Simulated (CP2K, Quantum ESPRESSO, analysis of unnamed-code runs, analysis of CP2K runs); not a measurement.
# V_S in CdS (F-43m): how far do the levels depend on the basis and the functional? (CP2K), part 2 of 2

We place the charge-transition levels of V_S in CdS (F-43m) with atom-centred orbitals, then repeat the energies at other levels of method to see what holds. Model: a cell of 64 host atoms with 1 S taken out.

CP2K 2026.2; CP2K Gaussian and plane waves DFT, PBEsol, SR-DZVP basis, GTH potentials; charged supercells in a uniform background, point-charge correction with alignment at far sites; energies and band edges count from a defect-free reference that was run again at each level.

So far. Step 2 (Band edges): The gap at this level is 0.88 eV.

### Step 3. Relaxing each charge state (continued)

Level of this step: CP2K Gaussian and plane waves DFT, PBEsol, SR-DZVP basis, GTH potentials; relaxation of all atoms of a defect supercell at fixed charge in a uniform background (CP2K).

Step by step:

| step | energy less that of the first step (eV) |
| --- | --- |
| 0 | 0.0000 |
| 1 | -0.0443 |
| 2 | -0.1370 |
| 3 | -0.2249 |
| 4 | -0.2889 |
| 5 | -0.3563 |
| 6 | -0.3609 |
| 7 | -0.3715 |

The atoms that moved most (Å):

| atom | dx | dy | dz | length |
| --- | --- | --- | --- | --- |
| Cd12 | 0.295 | 0.232 | 0.260 | 0.457 |
| Cd56 | -0.292 | -0.239 | 0.238 | 0.447 |
| Cd26 | 0.284 | -0.248 | -0.226 | 0.439 |
| Cd41 | -0.251 | 0.266 | -0.206 | 0.420 |
| S28 | 0.124 | -0.100 | 0.057 | 0.169 |
| S44 | -0.116 | 0.074 | 0.057 | 0.149 |
| S37 | -0.086 | 0.067 | 0.095 | 0.145 |
| S22 | 0.065 | -0.066 | 0.111 | 0.144 |

The atoms nearest to the centre after the run:

| atom | distance (Å) |
| --- | --- |
| Cd26 | 2.107 |
| Cd12 | 2.120 |
| Cd56 | 2.135 |
| Cd41 | 2.158 |
| S30 | 4.029 |
| S60 | 4.029 |
| S37 | 4.037 |
| S45 | 4.037 |
| S14 | 4.038 |
| S7 | 4.038 |
| S6 | 4.039 |
| S28 | 4.040 |
| S13 | 4.041 |
| S44 | 4.041 |
| S15 | 4.046 |
| S22 | 4.049 |

Energies on the run's own zero. States near gap, by row:

| spin | k | band | energy (eV) | filled by count |
| --- | --- | --- | --- | --- |
| up | 0 | 282 | 2.229 | 1 |
| up | 0 | 283 | 2.828 | 1 |
| up | 0 | 284 | 2.828 | 1 |
| up | 0 | 285 | 2.828 | 1 |
| up | 0 | 286 | 4.137 | 1 |
| up | 0 | 287 | 5.158 | 0 |
| up | 0 | 288 | 5.176 | 0 |
| up | 0 | 289 | 5.181 | 0 |
| up | 0 | 290 | 5.748 | 0 |
| down | 0 | 281 | 2.219 | 1 |
| down | 0 | 282 | 2.279 | 1 |
| down | 0 | 283 | 2.835 | 1 |
| down | 0 | 284 | 2.835 | 1 |
| down | 0 | 285 | 2.835 | 1 |
| down | 0 | 286 | 4.183 | 0 |
| down | 0 | 287 | 5.182 | 0 |
| down | 0 | 288 | 5.201 | 0 |
| down | 0 | 289 | 5.205 | 0 |

The states that were run, at the zone centre alone, on 1 thread of Arm Neoverse V2, shared host:

| charge | moment (μB) | outcome | structures computed | largest displacement of a host atom from its site (Å) | lowest empty less highest filled level (eV) |
| --- | --- | --- | --- | --- | --- |
| +2 | 0 | converged | 7 | 0.61 | 0.89 |
| 0 | 0 | converged | 12 | 0.38 | 1.36 |
| −1 | 1 | converged | 8 | 0.45 | 0.05 |
| +1 | 1 | converged | 9 | 0.59 | 0.04 |

Against the host's sites the lattice moves most at charge +2 (0.61 Å); the smallest move among the states is 0.38 Å.

### Step 4. Corrections and levels

A charged cell interacts with its images and the background. The point-charge term, screened by the static dielectric constant, takes that out, and the potential far from the defect is aligned with the host's. Chemical potentials: Cd (hcp) and S (S12 rings, Pnnm; not the stable S8 form), run alike.

By state, in eV; the first energy still holds the atoms taken out or put in:

| charge | moment (μB) | energy over the host, electrons at the valence top | point-charge term | potential shift at far sites | its spread | correction |
| --- | --- | --- | --- | --- | --- | --- |
| −1 | 1 | 280.230 | 0.154 | -0.006 | 0.021 | 0.161 |
| 0 | 0 | 279.097 | 0.000 | - | - | 0.000 |
| +1 | 1 | 278.473 | 0.154 | -0.108 | 0.046 | 0.046 |
| +2 | 0 | 277.737 | 0.618 | -0.163 | 0.048 | 0.293 |

Potentials at atomic sites for charge −1, some of the atoms; distances and the model charge refer to the site on which the defect was built:

| atom | distance from that site (Å) | potential less the host's (eV) | point-charge model (eV) |
| --- | --- | --- | --- |
| Cd26 | 2.107 | -0.173 | 0.307 |
| S37 | 4.037 | -0.023 | 0.034 |
| S13 | 4.041 | -0.009 | 0.034 |
| Cd58 | 4.855 | -0.037 | -0.004 |
| Cd18 | 4.861 | -0.032 | -0.004 |
| S8 | 5.884 | 0.003 | -0.010 |
| Cd42 | 6.358 | -0.083 | -0.051 |
| Cd2 | 6.369 | -0.069 | -0.052 |
| S36 | 7.196 | -0.067 | -0.058 |
| S21 | 7.203 | -0.053 | -0.058 |
| S23 | 8.317 | -0.041 | -0.064 |

Over the charge states the far sites scatter by a standard deviation of up to 0.05 eV about the model once its mean shift is taken off, which is the uncertainty of the alignment.

Limit set by the element alone; other compounds of these elements are not counted. Chemical potentials from the elements' reference states: Cd 0.00 eV, S -1.21 eV. Formation energies (Cd-rich), with the Fermi level at the valence top and at the conduction bottom (gap 0.88 eV):

| charge | at valence top (eV) | at conduction bottom (eV) | correction included (eV) |
| --- | --- | --- | --- |
| +2 | -0.19 | 1.58 | 0.29 |
| +1 | 0.30 | 1.18 | 0.05 |
| 0 | 0.88 | 0.88 | 0.00 |
| −1 | 2.18 | 1.29 | 0.16 |

Fermi level (eV), lowest formation energy (eV) and a bar from the least value:
```
     0.00      -0.19 
     0.08      -0.03 #####
     0.16       0.13 #########
     0.24       0.30 ##############
     0.32       0.46 ##################
     0.40       0.62 #######################
     0.48       0.78 ###########################
     0.56       0.86 ##############################
     0.64       0.88 ##############################
     0.72       0.88 ##############################
     0.80       0.88 ##############################
     0.88       0.88 ##############################
```

Limit set by the element alone; other compounds of these elements are not counted. Chemical potentials from the elements' reference states: S 0.00 eV, Cd -1.21 eV. Formation energy by charge state (S-rich; gap 0.88 eV):

| charge | at valence top (eV) | at conduction bottom (eV) | correction included (eV) |
| --- | --- | --- | --- |
| +2 | 1.03 | 2.79 | 0.29 |
| +1 | 1.52 | 2.40 | 0.05 |
| 0 | 2.09 | 2.09 | 0.00 |
| −1 | 3.39 | 2.51 | 0.16 |

(Fermi level (eV), lowest formation energy (eV)): (0.00, 1.03), (0.08, 1.19), (0.16, 1.35), (0.24, 1.51), (0.32, 1.67), (0.40, 1.83), (0.48, 1.99), (0.56, 2.08), (0.64, 2.09), (0.72, 2.09), (0.80, 2.09), (0.88, 2.09)

So at this level: (+2/+1) at 0.49 eV (0.74 without the correction), (+1/0) at 0.58 eV (0.62 without the correction) and (0/−1) at 1.29 eV (1.13 without the correction), in a gap of 0.88 eV. (0/−1) lies outside the gap, so the charge beyond is not the lowest at any Fermi level in the gap, within the error of the correction. At charge −1, 13 % of the majority spin lies within 4 Å of the centre, against 12 % for an even spread, which points to a carrier spread as in a band; the levels next to it are then no levels of a bound state. At charge +1, 15 % of the majority spin lies within 4 Å of the centre, against 12 % for an even spread, which points to a carrier spread as in a band; the levels next to it are then no levels of a bound state. At the zone centre alone a defect band is sampled at one point, which in cells of this size can move these levels by tenths of an eV or more.

### Step 5. CP2K, HSE06, UZH-DZVP, ADMM, with orbitals at the vacancy, Γ

PBEsol makes the gap too small and spreads bound carriers. HSE06 mixes in exact exchange, which the auxiliary density matrix method (ADMM) makes affordable here, with the basis and potentials made for hybrids (UZH-DZVP); a short PBE run supplies the starting orbitals and screens the integrals. The structures are kept, so only the electrons respond.

Contents of defect.inp:

```
&GLOBAL
  PROJECT defect
  RUN_TYPE ENERGY
  PRINT_LEVEL LOW
&END GLOBAL
&FORCE_EVAL
  METHOD QS
  &DFT
    BASIS_SET_FILE_NAME BASIS_MOLOPT_UZH
    BASIS_SET_FILE_NAME BASIS_ADMM_UZH
    POTENTIAL_FILE_NAME POTENTIAL_UZH
    UKS T
    MULTIPLICITY 2
    CHARGE -1
    &AUXILIARY_DENSITY_MATRIX_METHOD
      ADMM_TYPE ADMM2
      EXCH_CORRECTION_FUNC PBEX
    &END AUXILIARY_DENSITY_MATRIX_METHOD
    WFN_RESTART_FILE_NAME start-RESTART.wfn
    &MGRID
      CUTOFF 500
      REL_CUTOFF 45
      NGRIDS 5
    &END MGRID
    &QS
      METHOD GPW
      MIN_PAIR_LIST_RADIUS -1
      EPS_DEFAULT 1.0E-10
    &END QS
    &SCF
      SCF_GUESS RESTART
      EPS_SCF 1.0E-6
      MAX_SCF 16
      &OT ON
        MINIMIZER DIIS
        PRECONDITIONER FULL_SINGLE_INVERSE
        ENERGY_GAP 0.001
      &END OT
      &OUTER_SCF ON
        EPS_SCF 1.0E-6
        MAX_SCF 12
      &END OUTER_SCF
    &END SCF
    &XC
      &XC_FUNCTIONAL
        &HYB_GGA_XC_HSE06
        &END HYB_GGA_XC_HSE06
      &END XC_FUNCTIONAL
      &HF
        FRACTION 0.25
        &SCREENING
          EPS_SCHWARZ 1.0E-6
          SCREEN_ON_INITIAL_P T
        &END SCREENING
        &MEMORY
          MAX_MEMORY 1265
        &END MEMORY
        &INTERACTION_POTENTIAL
          POTENTIAL_TYPE SHORTRANGE
          OMEGA 0.11
        &END INTERACTION_POTENTIAL
      &END HF
    &END XC
    &PRINT
      &MULLIKEN ON
        &EACH
          QS_SCF 0
          GEO_OPT 0
          CELL_OPT 0
          MD 0
        &END EACH
        ADD_LAST NUMERIC
      &END MULLIKEN
      &MO_CUBES ON
        NHOMO 8
        NLUMO 5
        WRITE_CUBE F
        &EACH
          QS_SCF 0
          GEO_OPT 0
          CELL_OPT 0
          MD 0
        &END EACH
        ADD_LAST NUMERIC
      &END MO_CUBES
      &E_DENSITY_CUBE ON
        STRIDE 2 2 2
        &EACH
          QS_SCF 0
          GEO_OPT 0
          CELL_OPT 0
          MD 0
        &END EACH
        ADD_LAST NUMERIC
      &END E_DENSITY_CUBE
      &V_HARTREE_CUBE ON
        STRIDE 2 2 2
        &EACH
          QS_SCF 0
          GEO_OPT 0
          CELL_OPT 0
          MD 0
        &END EACH
        ADD_LAST NUMERIC
      &END V_HARTREE_CUBE
    &END PRINT
  &END DFT
  &SUBSYS
    &CELL
      A 11.7718140000 0.0000000000 0.0000000000
      B 0.0000000000 11.7718140000 0.0000000000
      C 0.0000000000 0.0000000000 11.7718140000
      PERIODIC XYZ
    &END CELL
    &COORD
      Cd  0.0027770000 0.0008430000 0.0015510000
      Cd  0.0379340000 2.9613880000 2.9739820000
      Cd  2.9619190000 0.0391260000 2.9771970000
[... 9 atom lines left out ...]
      S   1.5621460000 1.5637940000 7.3303780000
[... 13 atom lines left out ...]
      Cd  2.9440520000 8.8110180000 5.8916240000
[... 3 atom lines left out ...]
      S   4.4146290000 10.2983410000 7.3573700000
[... 10 atom lines left out ...]
      Cd  8.7905040000 0.0344730000 8.8096260000
[... 14 atom lines left out ...]
      Cd  5.8814780000 8.8072800000 8.8231900000
[... 3 atom lines left out ...]
      S   7.3444320000 10.3013610000 10.2869090000
[... 2 atom lines left out ...]
      Sg 4.4209286094 4.4192296406 7.3585308281
    &END COORD
    &KIND Sg
      ELEMENT S
      BASIS_SET DZVP-MOLOPT-PBE0-GTH-q6
      BASIS_SET AUX_FIT admm-dz-q6
      GHOST T
    &END KIND
    &KIND Cd
      BASIS_SET DZVP-MOLOPT-PBE0-GTH-q12
      POTENTIAL GTH-PBE0-q12
      BASIS_SET AUX_FIT admm-dz-q12
    &END KIND
    &KIND S
      BASIS_SET DZVP-MOLOPT-PBE0-GTH-q6
      POTENTIAL GTH-PBE0-q6
      BASIS_SET AUX_FIT admm-dz-q6
    &END KIND
    &PRINT
      &ATOMIC_COORDINATES ON
      &END ATOMIC_COORDINATES
      &CELL ON
      &END CELL
    &END PRINT
  &END SUBSYS
  &PRINT
    &FORCES ON
    &END FORCES
  &END PRINT
&END FORCE_EVAL
```

Contents of start.inp:

```
&GLOBAL
  PROJECT start
  RUN_TYPE ENERGY
  PRINT_LEVEL LOW
&END GLOBAL
&FORCE_EVAL
  METHOD QS
  &DFT
    BASIS_SET_FILE_NAME BASIS_MOLOPT_UZH
    BASIS_SET_FILE_NAME BASIS_ADMM_UZH
    POTENTIAL_FILE_NAME POTENTIAL_UZH
    UKS T
    MULTIPLICITY 2
    CHARGE -1
    &MGRID
      CUTOFF 500
      REL_CUTOFF 45
      NGRIDS 5
    &END MGRID
    &QS
      METHOD GPW
      EPS_DEFAULT 1.0E-10
    &END QS
    &SCF
      SCF_GUESS ATOMIC
      EPS_SCF 1.0E-4
      MAX_SCF 16
      &OT ON
        MINIMIZER DIIS
        PRECONDITIONER FULL_ALL
        ENERGY_GAP 0.001
      &END OT
      &OUTER_SCF ON
        EPS_SCF 1.0E-4
        MAX_SCF 12
      &END OUTER_SCF
    &END SCF
    &XC
      &XC_FUNCTIONAL PBE
      &END XC_FUNCTIONAL
    &END XC
    &PRINT
      &MULLIKEN ON
        &EACH
          QS_SCF 0
          GEO_OPT 0
          CELL_OPT 0
          MD 0
        &END EACH
        ADD_LAST NUMERIC
      &END MULLIKEN
      &MO_CUBES ON
        NHOMO 8
        NLUMO 5
        WRITE_CUBE F
        &EACH
          QS_SCF 0
          GEO_OPT 0
          CELL_OPT 0
          MD 0
        &END EACH
        ADD_LAST NUMERIC
      &END MO_CUBES
    &END PRINT
  &END DFT
  &SUBSYS
    &CELL
      A 11.7718140000 0.0000000000 0.0000000000
      B 0.0000000000 11.7718140000 0.0000000000
      C 0.0000000000 0.0000000000 11.7718140000
      PERIODIC XYZ
    &END CELL
    &COORD
      Cd  0.0027770000 0.0008430000 0.0015510000
      Cd  0.0379340000 2.9613880000 2.9739820000
      Cd  2.9619190000 0.0391260000 2.9771970000
[... 9 atom lines left out ...]
      S   1.5621460000 1.5637940000 7.3303780000
[... 13 atom lines left out ...]
      Cd  2.9440520000 8.8110180000 5.8916240000
[... 3 atom lines left out ...]
      S   4.4146290000 10.2983410000 7.3573700000
[... 10 atom lines left out ...]
      Cd  8.7905040000 0.0344730000 8.8096260000
[... 14 atom lines left out ...]
      Cd  5.8814780000 8.8072800000 8.8231900000
[... 3 atom lines left out ...]
      S   7.3444320000 10.3013610000 10.2869090000
[... 2 atom lines left out ...]
      Sg 4.4209286094 4.4192296406 7.3585308281
    &END COORD
    &KIND Sg
      ELEMENT S
      BASIS_SET DZVP-MOLOPT-PBE0-GTH-q6
      GHOST T
    &END KIND
    &KIND Cd
      BASIS_SET DZVP-MOLOPT-PBE0-GTH-q12
      POTENTIAL GTH-PBE0-q12
    &END KIND
    &KIND S
      BASIS_SET DZVP-MOLOPT-PBE0-GTH-q6
      POTENTIAL GTH-PBE0-q6
    &END KIND
    &PRINT
      &ATOMIC_COORDINATES ON
      &END ATOMIC_COORDINATES
      &CELL ON
      &END CELL
    &END PRINT
  &END SUBSYS
  &PRINT
    &FORCES ON
    &END FORCES
  &END PRINT
&END FORCE_EVAL
```

Command:

```sh
$ OMP_NUM_THREADS=1 cp2k.psmp -i start.inp -o start.out
$ OMP_NUM_THREADS=1 cp2k.psmp -i defect.inp -o defect.out
```

Numbers of over 12 decimals in the logs are rounded to 6 here.

What it wrote:

```text
CP2K| version string:                                       CP2K version 2026.2
 CP2K| Input file name                                                defect.inp

[...]
GLOBAL| Basis set file name                                    BASIS_MOLOPT_UZH
 GLOBAL| Potential file name                                       POTENTIAL_UZH
[...]
GLOBAL| Project name                                                     defect
 GLOBAL| Run type                                                         ENERGY
[...]
GLOBAL| Total number of message passing processes                             1
 GLOBAL| Number of threads for this process                                    1
[...]
CELL| Volume [angstrom^3]:                                          1631.286245
 CELL| Vector a [angstrom]:      11.772     0.000     0.000   |a| =    11.771814
 CELL| Vector b [angstrom]:       0.000    11.772     0.000   |b| =    11.771814
 CELL| Vector c [angstrom]:       0.000     0.000    11.772   |c| =    11.771814
 CELL| Angle (b,c), alpha [degree]:                                    90.000000
 CELL| Angle (a,c), beta  [degree]:                                    90.000000
 CELL| Angle (a,b), gamma [degree]:                                    90.000000
 CELL| Numerically orthorhombic:                                             YES
 CELL| Periodicity                                                           XYZ

[...]
TOTAL NUMBERS AND MAXIMUM NUMBERS

  Total number of            - Atomic kinds:                                   3
                             - Atoms:                                         64
                             - Shell sets:                                    64
[...]
#  Atom  Element  Kind  Atomic population (alpha,beta) Net charge  Spin moment
       1     Cd       1         5.740329     5.697564     0.562107     0.042765
       2     Cd       1         5.729449     5.698811     0.571740     0.030637
       3     Cd       1         5.729657     5.698843     0.571499     0.030814
[...]
63     S        2         3.297161     3.302747    -0.599908    -0.005586
      64     S        3         0.057768     0.035723    -0.093491     0.022044
 # Total charge and spin      286.000000   285.000000    -1.000000     1.000000

 !-----------------------------------------------------------------------------!

  Eigenvalues of the occupied subspace spin            1
 ---------------------------------------------
      -0.41009770     -0.40087995     -0.40084907     -0.40077630
      -0.40019861     -0.39988366     -0.39986977     -0.39647275
      -0.39640112     -0.39628111     -0.39612344     -0.39608731
[...]
0.07564718      0.15817254
 Fermi Energy [eV] :    4.304094

  Eigenvalues of the occupied subspace spin            2
 ---------------------------------------------
[...]
0.07584883
 Fermi Energy [eV] :    2.063952

  Using OT eigensolver for additional unoccupied orbitals spin            1
  Lowest Eigenvalues of the unoccupied subspace spin            1
 -----------------------------------------------------
 OT| Eigensolver reached convergence in 101 iterations
       0.19711668      0.19794683      0.19813908      0.22546557
       0.22554391

  Using OT eigensolver for additional unoccupied orbitals spin            2
  Lowest Eigenvalues of the unoccupied subspace spin            2
 -----------------------------------------------------
 OT| Eigensolver reached convergence in 87 iterations
       0.16497469      0.19771795      0.19856586      0.19876304
       0.22692484

 HOMO - LUMO gap [eV] :    1.059724
 HOMO - LUMO gap [eV] :    2.425238

 ENERGY| Total FORCE_EVAL ( QS ) energy [hartree]          -1814.493599
[key lines of the parts left out:]
Total energy:                                             -1814.493599
```

By state, in eV; the first energy still holds the atoms taken out or put in:

| charge | moment (μB) | energy over the host, electrons at the valence top | point-charge term | potential shift at far sites | its spread | correction |
| --- | --- | --- | --- | --- | --- | --- |
| −1 | 1 | 282.844 | 0.154 | 0.000 | 0.023 | 0.154 |
| 0 | 0 | 280.654 | 0.000 | - | - | 0.000 |
| +1 | 1 | 279.527 | 0.154 | -0.094 | 0.046 | 0.060 |
| +2 | 0 | 277.730 | 0.618 | -0.145 | 0.049 | 0.329 |

Against the first level the gap goes from 0.88 to 2.03 eV, and the level that moves most, (0/−1), from 1.29 to 2.34 eV; counted from the conduction bottom it moves by 0.10 eV, so it follows the conduction band more closely, by this count alone (no common zero is set between the two levels of method). Charge +1 is not the lowest at any Fermi level, so the levels next to it are not crossed: the charge changes at (+2/0), 1.30 eV. At charge −1, 9 % of the majority spin lies within 4 Å of the centre, against 12 % for an even spread, which points to a carrier spread as in a band; the levels next to it are then no levels of a bound state. At charge +1, 17 % of the majority spin lies within 4 Å of the centre, against 12 % for an even spread, which points to a carrier spread as in a band; the levels next to it are then no levels of a bound state.

### Step 6. Side by side

Gap and levels in eV, each above its own valence top:

| level of method | gap | (+2/+1) | (+1/0) | (0/−1) | runs |
| --- | --- | --- | --- | --- | --- |
| CP2K, PBEsol, SR-DZVP, with orbitals at the vacancy, Γ | 0.88 | 0.49 | 0.58 | 1.29 | relaxations |
| CP2K, HSE06, UZH-DZVP, ADMM, with orbitals at the vacancy, Γ | 2.03 | 1.53 | 1.07 | 2.34 | single points |

Values below zero or above the gap of their row lie outside the gap.

### Step 7. Summary of results

```
gap of the host (CP2K, PBEsol)                                                 : 0.88 eV
gap with HSE06                                                                 : 2.03 eV
level (plus 2/plus 1), CP2K, PBEsol, SR-DZVP, with orbitals at the vacancy, Γ  : 0.49 eV above the valence top, next to a charge whose carrier is spread as in a band
level (plus 1/0), CP2K, PBEsol, SR-DZVP, with orbitals at the vacancy, Γ       : 0.58 eV above the valence top, next to a charge whose carrier is spread as in a band
level (plus 2/0), CP2K, HSE06, UZH-DZVP, ADMM, with orbitals at the vacancy, Γ : 1.30 eV above the valence top
```

In words: At the level trusted most (CP2K, HSE06, UZH-DZVP, ADMM, with orbitals at the vacancy, Γ) the charge changes at 1.30 eV (+2/0) above the valence top, in a gap of 2.03 eV. HSE06, with its own basis and potentials, opens the gap by 1.15 eV, and the levels move by 0.49 to 1.05 eV against the valence top (levels between neighbouring charges, crossed or not); a relaxation under the hybrid, not done here, would move them further. (0/−1) reaches a band edge before or after the correction; the carrier may then sit in a band, where the point-charge correction doesn't apply and the value depends on how these k-points fill the band, which is not corrected here. CP2K warns that the screened exchange reaches further than half the cell and that total energies may suffer; neither this nor the small auxiliary basis was tested against a larger cell or plane waves, so the hybrid's gap and levels are rough. The formation energy turns negative for some Fermi levels (Cd-rich), which would push the Fermi level away from there. Only the charges −1, 0, +1 and +2 were placed; others may be stable too. Keep in mind: sampling at the zone centre alone can move energies of charged and open-shell states by tenths of an eV or more in cells of this size; spin–orbit coupling, which can matter with heavy atoms, is left out.

[Logs are printed without paths, hosts, clocks, repeated set-up lines and the standing remarks that a program may print on its own settings, such as how far it seeks lower states.]

[Hosts, paths, dates, database ids (printed as entryN), source tags and the programs' standing remarks are cut or masked in the printed files.]

[For some hosts the program warned that the k-mesh of the response run may be too coarse for force constants and the static dielectric constant; such warnings are not shown here.]

[Charge tables in the logs are Mulliken or Hirshfeld populations, whose sizes and signs can differ; where basis functions stand at a vacancy, SIESTA counts their charge against the missing atom's valence.]

[In relaxation paths of CP2K, step 0 can be the structure after the first move, since the trajectory file begins there, and the last row can be the final structure solved once more.]

[This study's Quantum ESPRESSO runs used version 7.5.]
